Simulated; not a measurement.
Wanted: a high index with no absorption in the visible (onset over 3.2 eV), as computed with an electronic-structure code, LDA, independent particles, without spin-orbit coupling.

Question: Which candidate fits best?
A. SnS (Pnma)
B. SiO2 (C2)
C. ZnO (P6_3mc)
D. TiO2 (I4_1/amd)
E. NaF (Fm-3m)

Answer: B. SiO2: onset 7.15 eV, n(1550 nm) = 1.62, ε∞ 2.62/2.63/2.64; TiO2: onset 2.36 eV, n(1550 nm) = 2.71, ε∞ 7.15/6.77; SnS: onset 1.21 eV, n(1550 nm) = 4.27, ε∞ 16.46/18.56/16.45; ZnO: onset 0.77 eV, n(1550 nm) = 2.55, ε∞ 5.43/5.44; NaF: onset 5.96 eV, n(1550 nm) = 1.40, ε∞ 1.97. Onset means α over 10⁴ cm⁻¹ along the first axis, or the direct gap if that lies higher, at a semilocal gap, which is as a rule too small; an indirect gap lets a real crystal absorb weakly lower down.

Measured cost of this study's runs, whether or not they are used above (cutoff 420 eV), on shared hosts:

| run | level | formula | atoms | k-mesh | dense mesh | hardware | wall time |
| --- | --- | --- | --- | --- | --- | --- | --- |
| SCF and bands | PBE | TiO2 | 6 | 8×8×8 | – | 4 threads of Arm Neoverse V2 | 4 s |
| SCF and optical response | LDA | TiO2 | 6 | 8×8×8 | 8×8×8 | 4 threads of Arm Neoverse V2 | 26 s |
| SCF and optical response | LDA | SnS | 8 | 2×6×5 | 2×6×6 | 4 threads of Arm Neoverse V2 | 95 s |
| SCF and bands | PBE | ZnO | 4 | 8×8×5 | – | 4 threads of Arm Neoverse V2 | 2.5 s |
| SCF and optical response | LDA | ZnO | 4 | 8×8×5 | 12×12×6 | 4 threads of Arm Neoverse V2 | 43 s |
| SCF and bands | LDA | SiO2 | 9 | 6×6×5 | – | 4 threads of Intel Xeon at 2.50GHz (Skylake/Cascade Lake) | 16 s |
| SCF and optical response | LDA | SiO2 | 9 | 6×6×5 | 6×6×4 | 4 threads of Intel Xeon at 2.50GHz (Skylake/Cascade Lake) | 89 s |
| SCF and bands | PBE | NaF | 2 | 8×8×8 | – | 4 threads of Arm Neoverse V1 | 0.51 s |
| SCF and optical response | LDA | NaF | 2 | 8×8×8 | 10×10×10 | 4 threads of Arm Neoverse V1 | 2.3 s |
| SCF and bands | PBE | SnS | 8 | 2×6×5 | – | 8 threads of Arm Neoverse V1 | 5.4 s |
